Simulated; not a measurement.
Records of electronic-structure calculations.

## B2Ru (Pmmn): Migdal–Eliashberg transition temperature

The structure is orthorhombic, space group Pmmn (No. 59). The conventional cell has a = 2.832 Å, b = 4.597 Å, c = 4.000 Å, α = 90.00°, β = 90.00°, γ = 90.00°. Nearest to B lie 3 B at 1.80 to 1.86 Å and 4 Ru at 2.14 to 2.24 Å. Ru has 8 B at 2.14 to 2.24 Å nearest. Farther neighbours are not listed.

```
method                                 : DFT LDA, scalar-relativistic, plane waves, PAW; PAW set soft_1
program                                : unnamed code
settings of one run                    : cutoff 420 eV, 8×6×6 k-mesh, Methfessel-Paxton occupations, smearing width 0.2 eV, 20×12×12 scattering mesh, 2×2×2 q-mesh, PAW set soft 1
cost                                   : 7 runs, 7.8 min in all on 8 threads of Arm Neoverse V2, shared host (the runs of this entry)
notes                                  : The program’s warnings: phonon interpolation lacks quadrupole term. The resistivity is not converged: the component that moves most changes by 34 % between the two finest meshes at 300 K. By the run’s own test λ is not converged in the fine mesh: it moves by 23 % between the two finest. The run’s transport test calls it not converged in the mesh; ρ(300 K) moves by 34 % in the component that moves most. These meshes are coarse. μ* is a typed number, phonons are harmonic, and spin fluctuations are left out; at μ* = 0.13 McMillan’s formula turns 1 % in λ into about 10 % in Tc.
meshes                                 : q 2×2×2, k 8×6×6, scattering 20×12×12
coupling constant λ                    : 0.352
log mean phonon energy ħω_log          : 33 meV
Allen–Dynes Tc at μ* = 0.1             : 0.721 K
Allen–Dynes Tc at μ* = 0.13            : 0.227 K
anisotropic Eliashberg Tc at μ* = 0.1  : 1.1 K
anisotropic Eliashberg Tc at μ* = 0.13 : 0.497 K
```

In the last run (LDA, q 2×2×2, k 8×6×6, scattering 20×12×12), with λ = 0.35 and ħω_log = 33 meV, Tc at μ* = 0.13 is 0.23 K by McMillan's formula, 0.23 K by Allen and Dynes's and 0.50 K by the anisotropic Eliashberg equations. Raising μ* from 0.10 to 0.16 lowers the Allen–Dynes value from 0.72 to 0.042 K.

[Logs are printed without paths, hosts, clocks, repeated set-up lines and the standing remarks that a program may print on its own settings, such as how far it seeks lower states.]

[Hosts, paths, dates, database ids (printed as entryN), source tags and the programs' standing remarks are cut or masked in the printed files.]
